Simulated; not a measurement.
# Cost against accuracy in the optics of MoI2O2 (model structure)

Settings are changed, step by step, from a base run on MoI2O2 (model structure). The cell was made here by substitution or stacking, whether or not such a phase is known.

Calculated with an electronic-structure code; DFT, PBE, plane-wave PAW, default files, scalar-relativistic, independent-particle optical response without local fields.

This is a report of a sequence of runs, with most program output left out.

## 1. Starting point

The cell holds 5 atoms: 2 I, 1 Mo and 2 O. Its edges and angles: a = 3.701 Å, b = 3.856 Å, c = 34.355 Å, α = 90.0°, β = 90.0°, γ = 90.0°. All W replaced by Mo in a single layer of WI2O2. Vacuum lies along c. The height across the vacuum is the one that the program set for its solve, not the one typed.

## 2. Relaxation

The structure was built or cut out here, so it is relaxed before any spectrum is computed.

This step: DFT, PBE, plane-wave PAW, default files, scalar-relativistic, relaxation.

The input, input.yaml:

```yaml
crystal:
  lattice:
    - [3.70121734, 0.0, 0.0]
    - [0.0, 3.85574741, 0.0]
    - [0.0, 0.0, 21.34500075]
  atoms:
    - { symbol: I, position: [0.0, 0.0, 0.62362897] }
    - { symbol: I, position: [0.0, 0.0, 0.37637103] }
    - { symbol: Mo, position: [0.0, 0.0, 0.5] }
    - { symbol: O, position: [0.5, 0.0, 0.5] }
    - { symbol: O, position: [0.0, 0.5, 0.5] }
  periodic: [true, true, false]
kpoints:
  mp_grid: { grid: [7, 7, 1] }
scf:
  occupations: { method: fermi_dirac, width: 0.05 }
hamiltonian:
  xc: pbe
  pseudopotentials: { kind: paw }
output:
  forces: true
  stress: true
relax:
  f_tol: 0.02
  max_steps: 50
  cell: {}
```

Started as:

```
$ dft run input.yaml --threads 4 --pin off --max-ram 8192MiB --backend cpu --events-out ev --progress --plain --runs-dir out
```

Run time: 29 s. Hardware: 4 threads of Arm Neoverse V2, shared host; peak memory 0.95 GiB.

With the open boundary the program solves in a cell lengthened to 34.4 Å along the normal; volumes below are of that cell.

The steps of the relaxation:

| step | energy less that of the first step (eV) | largest force component (eV/Å) | volume (Å³) |
| --- | --- | --- | --- |
| 1 | 0.0000 | 1.0092 | 490.29 |
| 2 | -0.1239 | 0.5290 | 496.06 |
| 3 | -0.1745 | 0.1548 | 495.93 |
| 4 | -0.1788 | 0.0023 | 496.92 |
| 5 | -0.1792 | 0.0005 | 496.10 |
| 6* | -0.1823 | 0.0005 | 496.10 |
| 7 | -0.1823 | 0.0000 | 496.35 |
| 8* | -0.1823 | 0.0000 | 496.35 |

Relaxation steps marked * repeat the geometry before them on a plane-wave basis chosen anew for their cell, so energy and pressure can jump there.

The run keeps the 8 symmetry operations that it works with, so distortions that break them were not tested.

| cell as run | before | after | change |
| --- | --- | --- | --- |
| a (Å) | 3.701 | 3.801 | +2.7 % |
| b (Å) | 3.856 | 3.801 | -1.4 % |

The atoms that moved most (Å, along periodic axes as changes of fractional coordinates times the final cell, across vacuum about the mean position):

| atom | dx | dy | dz | length |
| --- | --- | --- | --- | --- |
| I2 | 0.000 | 0.000 | -0.100 | 0.100 |
| I1 | 0.000 | 0.000 | 0.100 | 0.100 |

The relaxed structure:

```cif
data_structure
_symmetry_space_group_name_H-M 'P 1'
_symmetry_Int_Tables_number 1
_cell_length_a 3.8009
_cell_length_b 3.8010
_cell_length_c 34.3554
_cell_angle_alpha 90.000
_cell_angle_beta 90.000
_cell_angle_gamma 90.000
_cell_volume 496.35
loop_
_atom_site_label
_atom_site_type_symbol
_atom_site_fract_x
_atom_site_fract_y
_atom_site_fract_z
_atom_site_occupancy
I1 I 0.00000 0.00000 0.39037 1
I2 I 0.00000 0.00000 0.23093 1
Mo3 Mo 0.00000 0.00000 0.31065 1
O4 O 0.50000 0.00000 0.31065 1
O5 O 0.00000 0.50000 0.31065 1
```

The relaxation ends with a largest force component of 4.4e-5 eV/Å.

## 3. Spectrum

The spectrum is a sum over vertical transitions between filled and empty bands at the fixed density, so many empty bands are needed.

This step: DFT, PBE, plane-wave PAW, default files, scalar-relativistic, independent-particle optical response without local fields.

The input, input.yaml:

```yaml
crystal:
  lattice:
    - [3.800933724, 0.0, 0.0]
    - [0.0, 3.8010304991, 0.0]
    - [0.0, 0.0, 20.48]
  atoms:
    - { symbol: I, position: [0.0, 0.0, 0.6337384332] }
    - { symbol: I, position: [0.0, 0.0, 0.3662615668] }
    - { symbol: Mo, position: [0.0, 0.0, 0.5] }
    - { symbol: O, position: [0.5, 0.0, 0.5] }
    - { symbol: O, position: [0.0, 0.5, 0.5] }
kpoints:
  mp_grid: { grid: [9, 9, 1] }
scf:
  occupations: { method: fermi_dirac, width: 0.1 }
hamiltonian:
  xc: pbe
  pseudopotentials: { kind: paw }
output:
  optics:
    e_range: [0, 10]
    de: 0.05
    sigma: 0.1
    drude_damping: 0.05
    nscf_kmesh: { grid: [14, 14, 1] }
    bands: { spectra_wanted_up_to: 10 }
```

Wall time 89 s (4 threads); peak memory 2.1 GiB.

Read-outs, printed or worked out from the files:

| Item | Value |
| --- | --- |
| strongest absorbance peak | 1.312 eV |
| peak absorbance | 30.03 % |
| bands summed | 77 |
| spectra valid up to | 16.65 eV |
| program's estimate of the k-sum error in Im epsilon | 0.23 % |
| electrons in the f-sum | 29.80 |

The absorbance of the free sheet, E ∥ x or y has structure finer than the step of the table below, so its rows give means over 0.25 eV, whole bins alone (the curve runs from 0.3 to 10 eV). Peaks (eV: height): 1.300: 29.9, 8.300: 18.0.

The absorbance of the free sheet, E ∥ x or y by photon energy; means over each step:

photon energy (eV), absorbance of the free sheet, E ∥ x or y (%) and a bar:
```
     0.50        0.8 #
     0.75        0.4 
     1.00        1.1 #
     1.25       21.6 ##############################
     1.50       17.8 #########################
     1.75        8.1 ###########
     2.00        4.2 #####
     2.25        3.2 ####
     2.50        3.4 ####
     2.75        3.2 ####
     3.00        3.1 ####
     3.25        3.2 ####
     3.50        3.4 ####
     3.75        3.6 #####
     4.00        4.0 #####
     4.25        4.9 ######
     4.50        5.5 #######
     4.75        3.9 #####
     5.00        2.8 ###
     5.25        2.9 ####
     5.50        4.2 #####
     5.75        5.9 ########
     6.00        4.9 ######
     6.25        4.5 ######
     6.50        4.1 #####
     6.75        3.7 #####
     7.00        5.0 #######
     7.25        9.8 #############
     7.50        9.8 #############
     7.75       11.3 ###############
     8.00       16.6 #######################
     8.25       17.6 ########################
     8.50       16.8 #######################
     8.75       15.4 #####################
     9.00       15.9 ######################
     9.25       15.8 ######################
     9.50       16.8 #######################
     9.75       16.5 #######################
```

## 4. Biaxial strain, x -2.0 %, y -2.0 %

How does the response follow a deformation of the cell?

input.yaml: that of step 3 with these lines changed.

```diff
@@ -2,4 +2,4 @@
   lattice:
-    - [3.800933724, 0.0, 0.0]
-    - [0.0, 3.8010304991, 0.0]
+    - [3.7249150495, 0.0, 0.0]
+    - [0.0, 3.7250098892, 0.0]
     - [0.0, 0.0, 20.48]
```

Run time: 1.8 min. Hardware: 4 threads; peak memory 2 GiB.

Numbers from this step:

```
strongest absorbance peak                           : 1.349 eV
peak absorbance                                     : 31.33 %
bands summed                                        : 76
spectra valid up to                                 : 16.61 eV
program's estimate of the k-sum error in Im epsilon : 0.26 %
electrons in the f-sum                              : 29.88
```

The atoms keep their fractional positions in the strained cell; they aren't relaxed.

The absorbance of the free sheet has structure finer than the step of the table below, so its rows give means over 0.25 eV, whole bins alone (the curve runs from 0.3 to 10 eV). Peaks (eV: height): base run 1.300: 29.9, 8.300: 18.0; biaxial strain, x -2.0 %, y -2.0 % 1.350: 31.3, 8.300: 18.2, 9.750: 18.7.

The runs together. Absorbance of the free sheet against photon energy; means over each step:

| photon energy (eV) | base run (%) | biaxial strain, x -2.0 %, y -2.0 % (%) |
| --- | --- | --- |
| 0.50 | 0.810 | 0.955 |
| 0.75 | 0.381 | 0.438 |
| 1.00 | 1.06 | 0.620 |
| 1.25 | 21.6 | 19.5 |
| 1.50 | 17.8 | 21.2 |
| 1.75 | 8.13 | 9.74 |
| 2.00 | 4.19 | 5.02 |
| 2.25 | 3.20 | 3.15 |
| 2.50 | 3.38 | 2.93 |
| 2.75 | 3.17 | 2.57 |
| 3.00 | 3.12 | 2.72 |
| 3.25 | 3.21 | 2.85 |
| 3.50 | 3.42 | 3.03 |
| 3.75 | 3.58 | 3.30 |
| 4.00 | 3.97 | 3.46 |
| 4.25 | 4.90 | 3.88 |
| 4.50 | 5.45 | 4.80 |
| 4.75 | 3.94 | 5.33 |
| 5.00 | 2.78 | 6.00 |
| 5.25 | 2.92 | 4.63 |
| 5.50 | 4.22 | 4.37 |
| 5.75 | 5.88 | 5.37 |
| 6.00 | 4.87 | 4.72 |
| 6.25 | 4.54 | 4.19 |
| 6.50 | 4.14 | 4.37 |
| 6.75 | 3.66 | 4.09 |
| 7.00 | 5.00 | 6.29 |
| 7.25 | 9.77 | 8.76 |
| 7.50 | 9.81 | 9.20 |
| 7.75 | 11.3 | 11.6 |
| 8.00 | 16.6 | 17.2 |
| 8.25 | 17.6 | 17.9 |
| 8.50 | 16.8 | 16.6 |
| 8.75 | 15.4 | 15.4 |
| 9.00 | 15.9 | 16.4 |
| 9.25 | 15.8 | 15.0 |
| 9.50 | 16.8 | 17.1 |
| 9.75 | 16.5 | 18.3 |

The strongest peak goes from 1.31 to 1.35 eV, at about the same cost.

## 5. Results

```
strongest absorbance peak : 1.31 eV
peak absorbance           : 30.0 %
```

**Reading.** In the base run the highest peak of the absorbance, the carriers’ rise at the lowest energies apart, is 30.0 % of normally incident light, at 1.31 eV (E ∥ x, up to 10 eV). The carriers' damping of 0.05 eV is typed, not computed; it shapes the response at the lowest energies. The run has no spin polarisation; magnetic order or correlation, untested here, could change the spectrum. Spin-orbit coupling is left out although heavy atoms are present. In the base run the cell is 20.5 Å high, and the in-plane polarisability is (ε − 1) times that height over 4π; a run in another cell uses its own height. The Fermi-Dirac width of 0.1 eV acts as an electron temperature of 1200 K in the carriers' term.

[Logs are printed without paths, hosts, clocks, repeated set-up lines and the standing remarks that a program may print on its own settings, such as how far it seeks lower states.]

[Hosts, paths, dates, database ids (printed as entryN), source tags and the programs' standing remarks are cut or masked in the printed files.]
